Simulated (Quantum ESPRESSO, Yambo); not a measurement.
# CsI (Pm-3m): Bethe-Salpeter spectra with Yambo, part 3 of 3

Wanted: excitons and ε₂ of CsI (Pm-3m), with cost.

Quantum ESPRESSO 7.5 and Yambo 5.3.0; PBE and many-body steps on it, plane waves. Known limits of the many-body steps: not at the basis limit; no spin-orbit coupling; bindings not settled in the k mesh.

So far. Step 10 (Finite momentum (q 3)): The lowest state lies at 5.194 eV.

## 12. Kernel block larger than the screening

Level of this step: Bethe-Salpeter equation on PBE with a scissors shift, plane waves, norm-conserving pseudopotentials (Yambo).

Contents of bse10.in:

```
optics
bss
bse
em1s
dipoles
rim_cut
RandQpts= 1000000
RandGvec= 1 RL
Chimod= "HARTREE"
BSKmod= "SEX"
BSEmod= "resonant"
BSSmod= "d"
BSENGexx= 30 Ry
BSENGBlk= 30 Ry
% BSEQptR
 1 | 1 |
%
% BSEBands
 15 | 23 |
%
% BEnRange
 0 | 9 | eV
%
% BDmRange
 0.1 | 0.1 | eV
%
BEnSteps= 181
% BLongDir
 1 | 0 | 0 |
%
% BndsRnXs
 1 | 82 |
%
NGsBlkXs= 6 Ry
% LongDrXs
 1 | 1 | 1 |
%
% KfnQP_E
 1.777 | 1.0 | 1.0 |
%
WRbsWF
```

Launch:

```sh
> OMP_NUM_THREADS=1 mpirun -n 4 yambo -F bse10.in -J bse10,bse3_W -C bse10 > bse10.log
```

The program printed:

```text
 Yambo, version 5.3.0

 [02] CORE Variables Setup
 =========================

  [... cell, symmetries and grids as in the set-up ...]

  [02.05] Energies & Occupations
  ==============================

  [X] === General ===
  [X] Electronic Temperature                        :  0.000000  0.000000 [eV K]
  [X] Bosonic    Temperature                        :  0.000000  0.000000 [eV K]
  [X] Finite Temperature mode                       : no
  [X] El. density                                   :  0.35700E+24 [cm-3]
  [X] Fermi Level                                   :  4.500338 [eV]

  [X] === Gaps and Widths ===
  [X] Conduction Band Min                           :  3.887360 [eV]
  [X] Valence Band Max                              :  0.000000 [eV]
  [X] Filled Bands                                  :  17
  [X] Empty Bands                                   :   18  157
  [X] Direct Gap                                    :  3.972814 [eV]
  [X] Direct Gap localized at k                     :  1
  [X] Indirect Gap                                  :  3.887360 [eV]
  [X] Indirect Gap between kpts                     :   6   1
  [X] Last valence band width                       :  1.295029 [eV]
  [X] 1st conduction band width                     :  3.311567 [eV]

 [03] Transferred momenta grid and indexing
 ==========================================

 IBZ Q-points                                      :  10
 BZ  Q-points                                      :   64

 K/Q-points units:
 rlu = crystal or reduced units; cc = cartesian coordinates; iku = interal k-units

 Q [ 1]         [rlu]:  0.000000  0.000000  0.000000
 Q [ 2]         [rlu]:  0.000000  0.000000  0.250000
 Q [ 3]         [rlu]:  0.000000  0.000000 -0.500000
[...]
[K+QP] Indirect Gap                               :  5.664360 [eV]
  [K+QP] Indirect Gap between kpts                  :   6   1
  [K+QP] Last valence band width                    :  1.295029 [eV]
  [K+QP] 1st conduction band width                  :  3.311567 [eV]

  [coarse-grid] Minimum Bare Gap        [ev]:  3.887360
  [coarse-grid] Minimum Gap Correction  [ev]:  1.777000

  Eqp @ K [ 1]
  -173.5731 -120.4303 -120.4303 -120.4303  -42.8164  -42.8164  -42.8164  -42.8027
  -42.80275 -20.37925 -10.66662  -7.07644  -7.07644  -7.07644  -0.08545  -0.08545
   -0.08545   5.66436   5.98500   5.98500   9.57427   9.57427   9.57427  12.05017
[...]
Eqp @ K [ 2]
[...]
Eqp @ K [ 3]
[...]
Eqp @ K [ 8]
[...]
Eqp @ K [ 9]
[...]
11.60952  12.53119  14.18440  15.22302  15.22302  15.22302  15.68503  15.68503
   16.12514  16.12514  16.12514  16.30598  16.30598  16.30598  19.01546  19.01546

 [06] Dipoles
 ============

  [06.01] Setup: observables and procedures
  =========================================

  [WARNING] [r,Vnl^pseudo] included in position and velocity dipoles.

  [WARNING] In case H contains other non local terms, these are neglected

 [07] Static Dielectric Matrix
 =============================

 [08] Bethe Salpeter Equation driver
 ===================================

  [08.01] Bethe Salpeter Equation @q1
  ===================================

   [08.01.01] Transition pre-analysis @q1
   ======================================

   [08.01.02] Transition Groups build-up @q1
   =========================================

   [BSK] Transition groups (total):  20
   [BSK] Size (resonant):  1152
   [BSK]         (total):  1152
   [BSK] N. of matrices :  1

   [08.01.03] Loading Dipoles @q1
   ==============================

   [RD./bse3_W//ndb.dipoles]-------------------------------------------------------
    Brillouin Zone Q/K grids (IBZ/BZ)                :   10   64   10   64

[ERROR] STOP signal received while in[08.01.05.01] Screened interaction header I/O
[ERROR] Using screening with less G than Weh interaction
```

The run stopped with an error.

The program's words: [ERROR] STOP signal received while in[08.01.05.01] Screened interaction header I/O [ERROR] Using screening with less G than Weh interaction

The fault put into this input: kernel block larger than the screening.

## 13. Empty states on the mesh, 6×6×6 mesh, 52 bands

This step: Quantum ESPRESSO 7.5; DFT, PBE, plane waves, norm-conserving pseudopotentials.

Contents of pw.in:

```
&control
  calculation = 'nscf'
  prefix = 'x'
  outdir = 'o'
  pseudo_dir = 'pseudo'
/
&system
  ibrav = 0
  nat = 2
  ntyp = 2
  ecutwfc = 76.0
  nbnd = 52
  force_symmorphic = .true.
/
&electrons
  conv_thr = 1e-9
  electron_maxstep = 80
  diago_full_acc = .true.
  diago_thr_init = 5e-6
/
ATOMIC_SPECIES
  Cs 132.91 Cs.upf
  I 126.9 I.upf
CELL_PARAMETERS angstrom
  4.5667000000 0.0000000000 0.0000000000
  0.0000000000 4.5667000000 0.0000000000
  0.0000000000 0.0000000000 4.5667000000
ATOMIC_POSITIONS crystal
  Cs 0.0000000000 0.0000000000 0.0000000000
  I 0.5000000000 0.5000000000 0.5000000000
K_POINTS automatic
  6 6 6 0 0 0
```

Launch:

```sh
> OMP_NUM_THREADS=1 mpirun -n 4 pw.x -nk 4 -in pw.in > pw.out
```

The program printed:

```text
[banner, memory and clock lines left out]
Program PWSCF v.7.5 starts

     Atomic positions and unit cell read from directory:
     o/x.save/

     Message from routine setup:
     using ibrav=0 with symmetry is DISCOURAGED, use correct ibrav instead

     G-vector sticks info

     bravais-lattice index     =            0
     lattice parameter (alat)  =       8.6298  a.u.
     unit-cell volume          =     642.6937 (a.u.)^3
     number of atoms/cell      =            2
     number of atomic types    =            2
     number of electrons       =        34.00
[...]
28.5376  28.5376  28.9062  29.2893

          k = 0.0000 0.0000 0.3333 (  7140 PWs)   bands (ev):

  -169.0728-115.9301-115.9300-115.9300 -38.3164 -38.3164 -38.3136 -38.3122
[...]
19.1597  20.2468  20.2468  20.6762  21.6176  21.8417  21.8417  22.0195
    22.9006  22.9006  23.0532  25.0999  25.9379  26.1883  26.6433  26.6433
    27.2565  27.2565  28.3113  28.3113

          k = 0.0000 0.0000-0.5000 (  7224 PWs)   bands (ev):

     [... further k-points ...]

     highest occupied, lowest unoccupied level (ev):     4.5003    8.3877

     XML data file, pseudopotentials, collected wavefunctions
```

It took 19 s on 4 MPI ranks; peak memory 0.37 GiB; 74 s of CPU time.

Numbers from this step:

```yaml
gap: 3.887 eV
k_of_the_valence_top: 0, -0.5, -0.5
k_of_the_conduction_bottom: 0, 0, 0
least_direct_gap: 3.973 eV
k_points_computed: 20
lowest_point_of_the_top_converged_band_above_the_valence_top: 22.44 eV
```

On this mesh the gap is 3.887 eV.

## 14. Conversion and set-up

This step: Yambo 5.3.0; conversion and set-up on PBE, plane waves, norm-conserving pseudopotentials.

Launch:

```sh
> (cd o/x.save; p2y > p2y.log; mv SAVE ../..); yambo > setup.log
```

The program printed:

```text
 Yambo, version 5.3.0

 [02] CORE Variables Setup
 =========================

  [02.01] Unit cells
  ==================

  Cell kind             :  CUB
  Atoms in the cell     :  Cs  I
  number of Cs atoms    :  1
  number of I  atoms    :  1

  List of atomic masses
  Mass of Cs    :  132.9100
  Mass of I     :  126.9000

  List of atomic coordinates    : [cc]
  Cs1       :  0.000000  0.000000  0.000000  order 1
  I1       :  4.314906  4.314906  4.314906  order 2

  Alat factors          :  8.629812  8.629812  8.629812 [a.u.]
  Direct lattice volume :  642.6937 [a.u.]
[...]
K/Q-points units:
 rlu = crystal or reduced units; cc = cartesian coordinates; iku = interal k-units

 Q [ 1]         [rlu]:  0.000000  0.000000  0.000000
 Q [ 2]         [rlu]:  0.000000  0.000000  0.166667
 Q [ 3]         [rlu]:  0.000000  0.000000  0.333333
[...]
Q [ 8]         [rlu]:  0.000000  0.333333  0.333333
 Q [ 9]         [rlu]:  0.000000  0.333333 -0.500000
 Q [10]         [rlu]:  0.000000 -0.500000 -0.500000
     [... 8 further rows ...]
 Q [19]         [rlu]:  0.333333 -0.500000 -0.500000
 Q [20]         [rlu]: -0.500000 -0.500000 -0.500000

  [03.01] X indexes
  =================

   [03.01.01] Sigma indexes
   ========================

 [06] Game Over & Game summary
```

## 15. k mesh (6×6×6)

This step: Bethe-Salpeter equation on PBE with a scissors shift, plane waves, norm-conserving pseudopotentials.

bse12.in, as its differences from bse10.in of step 12:

```diff
@@ -13,3 +13,3 @@
 BSENGexx= 30 Ry
-BSENGBlk= 30 Ry
+BSENGBlk= 4 Ry
 % BSEQptR
@@ -31,5 +31,5 @@
 % BndsRnXs
- 1 | 82 |
+ 1 | 52 |
 %
-NGsBlkXs= 6 Ry
+NGsBlkXs= 4 Ry
 % LongDrXs
```

Launch:

```sh
> OMP_NUM_THREADS=1 mpirun -n 4 yambo -F bse12.in -J bse12 -C bse12 > bse12.log
```

The program printed:

```text
 Yambo, version 5.3.0

 [02] CORE Variables Setup
 =========================

  [... cell, symmetries and grids as in the set-up ...]

  [02.05] Energies & Occupations
  ==============================

  [X] === General ===
  [X] Electronic Temperature                        :  0.000000  0.000000 [eV K]
  [X] Bosonic    Temperature                        :  0.000000  0.000000 [eV K]
  [X] Finite Temperature mode                       : no
  [X] El. density                                   :  0.35700E+24 [cm-3]
[...]
[08.01.04] Independent Particles properties @q1
   ===============================================

   ==========================================================

   [BSE] Exchange components :  1839
   [BSE] Correlation components :    93   365

    [08.01.05.01] Screened interaction header I/O
    =============================================

    [08.01.05.02] Main kernel loop
    ==============================

    [08.01.05.03] Wave-Function Phases
    ==================================

    [BSE] WF phases found       :  53.83102 [o/o]

   [08.01.06] BSE solver(s) @q1
   ============================

   [08.01.07] Diago Solver @q1
   ===========================

 [11] Game Over & Game summary
```

Numbers from this step:

| Item | Value |
| --- | --- |
| transitions in the window | 3888 |
| direct gap of the transition levels | 5.750 eV |
| lowest state | 5.245 eV |
| first strong exciton (over a fiftieth of the strongest listed) | 5.245 eV |
| binding of the lowest state below the direct gap | 0.5053 eV |
| Coulomb term of one mesh cell | 0.4891 eV |

The binding is 1.0 times the screened Coulomb term of one mesh cell (0.49 eV), so it is not shown settled.

The lowest state lies at 5.245 eV, 0.505 eV under the direct gap.

The ε₂ has structure finer than the step of the table below, so its rows give means over 0.25 eV, whole bins alone (the curve runs from 0 to 9 eV). Peaks (eV: height): BSE 5.250: 5.75, 5.700: 7.98, 6.350: 6.97, 7.250: 6.14, 8.400: 4.56; no electron-hole interaction 7.850: 8.93, 8.400: 4.58, 8.950: 5.66.

Field along x; broadening 0.1 eV; transition window only. Limits: finite bands, cutoff and mesh; no spin-orbit coupling; exciton not shown settled in the k mesh. The ε₂ by photon energy; means over each step:

```tsv
photon energy (eV)	BSE	no electron-hole interaction
0.25	0.0140	0.00949
0.50	0.0153	0.0101
0.75	0.0166	0.0109
1.00	0.0182	0.0117
1.25	0.0201	0.0126
1.50	0.0223	0.0136
1.75	0.0248	0.0148
2.00	0.0278	0.0161
2.25	0.0315	0.0176
2.50	0.0360	0.0193
2.75	0.0416	0.0213
3.00	0.0487	0.0237
3.25	0.0580	0.0265
3.50	0.0706	0.0299
3.75	0.0882	0.0340
4.00	0.115	0.0391
4.25	0.158	0.0456
4.50	0.237	0.0541
4.75	0.428	0.0658
5.00	1.27	0.0832
5.25	4.56	0.113
5.50	5.08	0.199
5.75	5.89	0.474
6.00	4.07	0.552
6.25	5.41	1.38
6.50	4.88	1.76
6.75	3.34	2.39
7.00	3.38	3.84
7.25	5.32	5.01
7.50	3.20	5.82
7.75	3.08	7.51
8.00	3.39	6.19
8.25	4.09	3.99
8.50	3.67	4.00
8.75	3.15	4.20
```

The window of bands is narrower than in the first exciton run, so this row is not like for like with it.

The program warns that the window of bands cuts a degenerate level, which breaks the symmetry of states and spectrum.

## 16. The runs together

```tsv
run	mesh	transitions	broadening (eV)	direct gap (eV)	lowest state (eV)	binding (eV)	mesh cell's term (eV)	tallest peak (eV)	height
excitons	4×4×4	1728	0.1	5.750	5.061	0.689	0.721	5.80	9.48
levels from G0W0	4×4×4	1344	0.1	5.750	5.073	0.676	0.721	6.00	8.89
triplet (no exchange term)	4×4×4	1344	0.1	5.750	5.012	0.738	0.721	-	-
beyond Tamm-Dancoff	4×4×4	1344	0.1	5.750	5.061	0.689	0.721	5.80	9.18
finite momentum (q 2)	4×4×4	1152	0.1	-	5.129	-	-	7.60	6.67
finite momentum (q 3)	4×4×4	1152	0.1	-	5.194	-	-	8.80	4.23
RPA with local fields (no direct term)	4×4×4	1728	0.1	5.750	-	-	-	7.50	5.35
k mesh (6×6×6)	6×6×6	3888	0.1	5.750	5.245	0.505	0.489	5.70	7.98
```

## 17. What came out

```json
{
 "excitons": "lowest state 5.061 eV (not settled in the k mesh)",
 "levels from G0W0": "lowest state 5.073 eV (not settled in the k mesh)",
 "triplet (no exchange term)": "lowest state 5.012 eV (not settled in the k mesh)",
 "beyond Tamm-Dancoff": "lowest state 5.061 eV (not settled in the k mesh)",
 "finite momentum (q 2)": "lowest state 5.129 eV (not settled in the k mesh)",
 "finite momentum (q 3)": "lowest state 5.194 eV (not settled in the k mesh)",
 "RPA with local fields (no direct term)": "tallest peak 7.5 eV",
 "k mesh (6×6×6)": "lowest state 5.245 eV (not settled in the k mesh)"
}
```

What this shows: On the 4×4×4 mesh the lowest exciton lies at 5.061 eV, 0.689 eV below the direct gap; one cell of the mesh carries a screened Coulomb term of 0.72 eV, so this binding is not shown settled. Levels from G0W0, against «excitons (4×4×4)»: the lowest state moves by +0.012 eV (keys changed: BSEBands, BEnSteps, BEnRange, KfnQP_E and the band window). Triplet (no exchange term), against «excitons (4×4×4)»: the lowest state moves by −0.050 eV (keys changed: BSEBands, BSENGexx, BEnSteps, BEnRange and the band window). Triplets are dark. Beyond Tamm-Dancoff, against «excitons (4×4×4)»: the lowest state stays within 0.01 eV (keys changed: BSEBands, BSEmod, BEnSteps, BEnRange and the band window). Finite momentum (q 2), against «excitons (4×4×4)»: the lowest state moves by +0.067 eV (keys changed: BSEBands, BSEQptR, BEnSteps, BEnRange and the band window). Finite momentum (q 3), against «excitons (4×4×4)»: the lowest state moves by +0.133 eV (keys changed: BSEBands, BSEQptR, BEnSteps, BEnRange and the band window). RPA with local fields (no direct term), against «excitons (4×4×4)»: the tallest peak goes from 5.80 eV to 7.50 eV (keys changed: BSKmod, BSSmod and BSHayTrs). k mesh (6×6×6), against «excitons (4×4×4)»: the lowest state moves by +0.183 eV (keys changed: BndsRnXs, NGsBlkXs, BSEBands, BSENGBlk, BEnSteps, BEnRange, the mesh and the band window). A rigid shift treats all transitions alike. In the G0W0 table the openings from the upper filled bands to the empty bands at the same k run from +1.78 to +2.57 eV (median +2.11), where the shift is +1.78 eV, so peaks stand off by such differences. Lines within a few meV of each other can be one level split by numerical noise, or distinct levels. Screening is static and electronic alone, and only transitions inside the band window count. The many-body steps are scalar-relativistic: spin-orbit coupling is not in them.

[Paths, hosts, dates, memory and timing lines, banners, echoed tables and standing remarks are left out of the program output.]

[Logs are printed without paths, hosts, clocks, repeated set-up lines and the standing remarks that a program may print on its own settings, such as how far it seeks lower states.]

[Runs of the session that timed out or met a known fault of the program may be left out.]

[Hosts, paths, dates, database ids (printed as entryN), source tags and the programs' standing remarks are cut or masked in the printed files.]
